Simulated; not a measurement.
## Magnetic state of hypothetical Fe3RhC from several starts

Aim: find out whether hypothetical Fe3RhC carries moments, and which collinear order costs least.

Calculated with an electronic-structure code; r²SCAN; plane-wave spin-polarised DFT, collinear, default PAW files, relaxation of atoms and cell.

Most raw output is cut from this account.

In doubt: warnings of the run leave room for a lower electronic state (steps 5, 7), so energies may not be the lowest and differences between runs may mislead.

## (1) The structure

It takes space group Pm-3m (No. 221, cubic). Conventional cell: a = 3.847 Å, b = 3.847 Å, c = 3.847 Å, α = 90.00°, β = 90.00°, γ = 90.00°. Nearest to Fe lie 2 C at 1.92 Å and 8 Fe at 2.72 Å and 4 Rh at 2.72 Å. Rh has 12 Fe at 2.72 Å nearest. Nearest to C lie 6 Fe at 1.92 Å. invented: Fe3RhN (Pm-3m) with C for N. Farther neighbours are not listed.

## (2) Coarse relaxation

Lattice and positions are set free, within the symmetry that the program keeps.

input.yaml reads:

```yaml
crystal:
  lattice:
    - [3.846589, 0.0, 0.0]
    - [0.0, 3.846589, 0.0]
    - [0.0, 0.0, 3.846589]
  atoms:
    - { symbol: Fe, position: [0.0, 0.5, 0.5], spin: 2.8 }
    - { symbol: Fe, position: [0.5, 0.5, 0.0], spin: 2.8 }
    - { symbol: Fe, position: [0.5, 0.0, 0.5], spin: 2.8 }
    - { symbol: Rh, position: [0.0, 0.0, 0.0] }
    - { symbol: C, position: [0.5, 0.5, 0.5] }
magnetization:
  spin_polarized: true
kpoints:
  mp_grid: { grid: [8, 8, 8] }
hamiltonian:
  xc: r2scan
scf:
  occupations: { method: fermi_dirac, width: 0.15 }
  lower_state_search: "off"
relax:
  adjacent_minimum: "off"
  f_tol: 0.05
  max_steps: 40
  cell: { stress_tol: 0.5 }
```

Started as:

```console
> dft run input.yaml --threads 2 --pin off --max-ram 5120MiB --backend cpu --events-out ev --progress --plain --runs-dir out
```

It took 57 s on 2 threads of Arm Neoverse V2, shared host; peak memory 0.6 GiB.

Step by step:

```
step  energy less that of the first step (eV)  largest force component (eV/Å)  pressure (GPa)  volume (Å³)
   1                                   0.0000                          0.0000            2.31        56.92
   2                                  -0.0036                          0.0000            0.83        57.33
   3                                  -0.0040                          0.0000            0.01        57.57
  4*                                  -0.0047                          0.0000            0.02        57.57
```

Relaxation steps marked * repeat the geometry before them on a plane-wave basis chosen anew for their cell, so energy and pressure can jump there.

The run keeps the 48 symmetry operations that it works with, so distortions that break them were not tested.

```
conventional cell, symmetrised  before  after  change
                         a (Å)   3.847  3.861  +0.4 %
                         b (Å)   3.847  3.861  +0.4 %
                         c (Å)   3.847  3.861  +0.4 %
              volume (Å³/atom)   11.38  11.51  +1.2 %
```

The relaxed structure:

```cif
data_structure
_symmetry_space_group_name_H-M 'P 1'
_symmetry_Int_Tables_number 1
_cell_length_a 3.8613
_cell_length_b 3.8613
_cell_length_c 3.8613
_cell_angle_alpha 90.000
_cell_angle_beta 90.000
_cell_angle_gamma 90.000
_cell_volume 57.57
loop_
_atom_site_label
_atom_site_type_symbol
_atom_site_fract_x
_atom_site_fract_y
_atom_site_fract_z
_atom_site_occupancy
Fe1 Fe 0.00000 0.50000 0.50000 1
Fe2 Fe 0.50000 0.50000 0.00000 1
Fe3 Fe 0.50000 0.00000 0.50000 1
Rh4 Rh 0.00000 0.00000 0.00000 1
C5 C 0.50000 0.50000 0.50000 1
```

The relaxation ends with a pressure of 0.02 GPa.

## (3) Relaxation

This relaxation starts from the cell in which the run before ended, with a plane-wave basis chosen for that cell.

input.yaml, the sections that differ from step 2:

```yaml
crystal:
  lattice:
    - [3.86128007, 0.0, 0.0]
    - [0.0, 3.86128007, 0.0]
    - [0.0, 0.0, 3.86128007]
  atoms:
    - { symbol: Fe, position: [0.0, 0.5, 0.5], spin: 2.8 }
    - { symbol: Fe, position: [0.5, 0.5, 0.0], spin: 2.8 }
    - { symbol: Fe, position: [0.5, 0.0, 0.5], spin: 2.8 }
    - { symbol: Rh, position: [0.0, 0.0, 0.0] }
    - { symbol: C, position: [0.5, 0.5, 0.5] }
kpoints:
  mp_grid: { grid: [12, 12, 12] }
relax:
  adjacent_minimum: "off"
  f_tol: 0.01
  max_steps: 60
  cell: {}
# magnetization, hamiltonian, scf: as in step 2
```

The job ended after 80 s (2 threads; peak memory 0.77 GiB).

Little changed from the start: no atom moved by 0.005 Å and no cell edge by 0.1 %.

## (4) Order 1, typed as ferro +++

The density is converged from the given moments; the state reached depends on that start.

All moments start parallel, the simplest order.

input.yaml, as its differences from that of step 3:

```diff
@@ -19,7 +19,6 @@
   occupations: { method: fermi_dirac, width: 0.15 }
-  lower_state_search: "off"
-relax:
-  adjacent_minimum: "off"
-  f_tol: 0.01
-  max_steps: 60
-  cell: {}
+checkpoint:
+  write: ground.run
+  compress: false
+  write_wavefunctions: false
+  write_every: 100000
```

It took 46 s on 2 threads; peak memory 0.81 GiB; 88 s of CPU time.

Site moment by atom:

```
atom  site moment (μB)
 Fe1              2.72
 Fe2              2.72
 Fe3              2.72
 Rh4              1.02
  C5             -0.08
```

The run ends ferromagnetic, with moments up to 2.72 μB.

## (5) Order 2, typed as antiferro q=(1/2,1/2,1/2) +−+−+−

Wavevectors q are in fractions of the reciprocal vectors of the first cell as typed.

Now an order with opposed moments, at the same cutoff and smearing.

The cell is doubled to 10 atoms to hold this order.

input.yaml, the sections that differ from step 4:

```yaml
crystal:
  lattice:
    - [7.72256014, 0.0, 0.0]
    - [3.86128007, 3.86128007, 0.0]
    - [3.86128007, 0.0, 3.86128007]
  atoms:
    - { symbol: Fe, position: [0.5, 0.5, 0.5], spin: 2.8 }
    - { symbol: Fe, position: [0.0, 0.5, 0.5], spin: -2.8 }
    - { symbol: Fe, position: [0.0, 0.5, 0.0], spin: 2.8 }
    - { symbol: Fe, position: [0.5, 0.5, 0.0], spin: -2.8 }
    - { symbol: Fe, position: [0.0, 0.0, 0.5], spin: 2.8 }
    - { symbol: Fe, position: [0.5, 0.0, 0.5], spin: -2.8 }
    - { symbol: Rh, position: [0.0, 0.0, 0.0] }
    - { symbol: Rh, position: [0.5, 0.0, 0.0] }
    - { symbol: C, position: [0.75, 0.5, 0.5] }
    - { symbol: C, position: [0.25, 0.5, 0.5] }
kpoints:
  mp_grid: { grid: [6, 12, 12] }
# magnetization, hamiltonian, scf, checkpoint: as in step 4
```

Elapsed: 2.3 min, on 2 threads; peak memory 2.1 GiB; 4.6 min of CPU time.

Site moment by atom:

```
atom  site moment (μB)
 Fe1              2.50
 Fe2             -2.50
 Fe3              2.50
 Fe4             -2.50
 Fe5              2.50
 Fe6             -2.50
 Rh7              0.12
 Rh8             -0.12
  C9              0.00
 C10              0.00
```

The run ends antiferromagnetic, with moments up to 2.50 μB, 73.4 meV an atom above the first run in free energy.

## (6) Order 3, typed as antiferro q=(0,1/2,1/2) +−+−+−

The cell is doubled to 10 atoms to hold this order.

This run holds the same structure in another cell (a 7.723 → 3.861 Å, b 5.461 → 7.723 Å, α 60.0 → 45.0°, β 45.0 → 90.0°, γ 45.0 → 90.0°).

input.yaml, the sections that differ from step 5:

```yaml
crystal:
  lattice:
    - [3.86128007, 0.0, 0.0]
    - [0.0, 7.72256014, 0.0]
    - [0.0, 3.86128007, 3.86128007]
  atoms:
    - { symbol: Fe, position: [0.0, 0.0, 0.5], spin: 2.8 }
    - { symbol: Fe, position: [0.0, 0.5, 0.5], spin: -2.8 }
    - { symbol: Fe, position: [0.5, 0.25, 0.0], spin: 2.8 }
    - { symbol: Fe, position: [0.5, 0.75, 0.0], spin: -2.8 }
    - { symbol: Fe, position: [0.5, 0.75, 0.5], spin: 2.8 }
    - { symbol: Fe, position: [0.5, 0.25, 0.5], spin: -2.8 }
    - { symbol: Rh, position: [0.0, 0.0, 0.0] }
    - { symbol: Rh, position: [0.0, 0.5, 0.0] }
    - { symbol: C, position: [0.5, 0.0, 0.5] }
    - { symbol: C, position: [0.5, 0.5, 0.5] }
kpoints:
  mp_grid: { grid: [12, 6, 12] }
# magnetization, hamiltonian, scf, checkpoint: as in step 5
```

The job ended after 4.6 min (2 threads; peak memory 2.8 GiB).

Residual by cycle:

cycle, log10 residual and a bar from the least value:
```
        1        1.3 ##############################
        2        0.7 ###########################
        3       -0.3 ######################
        4       -0.7 ####################
        5       -1.1 #################
        6       -1.3 ################
        7       -2.1 ############
        8       -2.5 ##########
        9       -2.9 ########
       10       -3.7 ####
       11       -4.0 ##
       12       -4.4
```

The run was cut off at its time limit.

After 12 cycles the residual stands at 3.9e-5.

The program's message: “Error: SIGTERM received: cancelled by the caller after 12 completed SCF iterations”

## (7) Run 4 (antiferro q=(0,0,1/2) +−+−−+)

A self-consistent run from these starting moments shows which magnetic state they lead to.

This order needs a doubled cell of 10 atoms.

This run holds the same structure in another cell (a 7.723 → 3.861 Å, b 5.461 → 3.861 Å, c 5.461 → 7.723 Å, α 60.0 → 90.0°, β 45.0 → 90.0°, γ 45.0 → 90.0°).

input.yaml, the sections that differ from step 6:

```yaml
crystal:
  lattice:
    - [3.86128007, 0.0, 0.0]
    - [0.0, 3.86128007, 0.0]
    - [0.0, 0.0, 7.72256014]
  atoms:
    - { symbol: Fe, position: [0.0, 0.5, 0.25], spin: 2.8 }
    - { symbol: Fe, position: [0.0, 0.5, 0.75], spin: -2.8 }
    - { symbol: Fe, position: [0.5, 0.5, 0.0], spin: 2.8 }
    - { symbol: Fe, position: [0.5, 0.5, 0.5], spin: -2.8 }
    - { symbol: Fe, position: [0.5, 0.0, 0.25], spin: -2.8 }
    - { symbol: Fe, position: [0.5, 0.0, 0.75], spin: 2.8 }
    - { symbol: Rh, position: [0.0, 0.0, 0.0] }
    - { symbol: Rh, position: [0.0, 0.0, 0.5] }
    - { symbol: C, position: [0.5, 0.5, 0.25] }
    - { symbol: C, position: [0.5, 0.5, 0.75] }
kpoints:
  mp_grid: { grid: [12, 12, 6] }
# magnetization, hamiltonian, scf, checkpoint: as in step 6
```

It took 4.2 min on 2 threads; peak memory 2 GiB; 8.2 min of CPU time.

The run ends antiferromagnetic, with moments up to 2.60 μB, 59.9 meV an atom above the first run in free energy.

## (8) The states side by side

Lowest of the starts tried; no proof of the ground state. Ranking, by row:

```
                     typed order        final state  order kept  energy over the lowest (meV an atom)  energy (meV a magnetic atom)  largest moment (μB)  net moment (μB a cell)  atoms
                       ferro +++      ferromagnetic         yes                                     0                             0                 2.72                     9.5      5
    antiferro q=(0,0,1/2) +-+--+  antiferromagnetic         yes                                 59.88                         99.81                2.604                       0     10
antiferro q=(1/2,1/2,1/2) +-+-+-  antiferromagnetic         yes                                 73.37                         122.3                2.504                       0     10
```

## (9) Outcome

| Quantity | Value |
| --- | --- |
| lowest state found | ferromagnetic (typed ferro +++) |
| largest site moment in that state | 2.72 μB |
| net moment a cell in that state | 9.5 μB |
| next state | antiferromagnetic, 99.8 meV a magnetic atom higher |

Of the runs that finished, the ferromagnetic state from the start «ferro +++» lies lowest, with moments up to 2.72 μB, 100 meV a magnetic atom below the next, an antiferromagnetic state. Not in the ranking, since the run did not finish: «antiferro q=(0,1/2,1/2) +−+−+−». Over both relaxations the volume changed by +1.2 %. The shortest Fe–Fe distance went from 2.72 to 2.73 Å.

**Limits.** Only free energies at a smearing of 0.15 eV are compared; with states at the Fermi level the differences shift at zero width. Only the starts of this study were tried; further patterns, canted and longer-period orders are not in the ranking. The self-consistent state leaves out spin–orbit coupling, though moments sit on 4d or 5d atoms. The compound is invented; its stability against other structures was not tested.

[Logs and program files are shortened in this print: banners, set-up blocks, solver, clock and traceback lines can be left out without a mark of their own.]

[Logs are printed without paths, hosts, clocks, repeated set-up lines and the standing remarks that a program may print on its own settings, such as how far it seeks lower states.]

[Hosts, paths, dates, database ids (printed as entryN), source tags and the programs' standing remarks are cut or masked in the printed files.]

[Where a cell is said to come from a database of computed structures, the database is the Materials Project.]
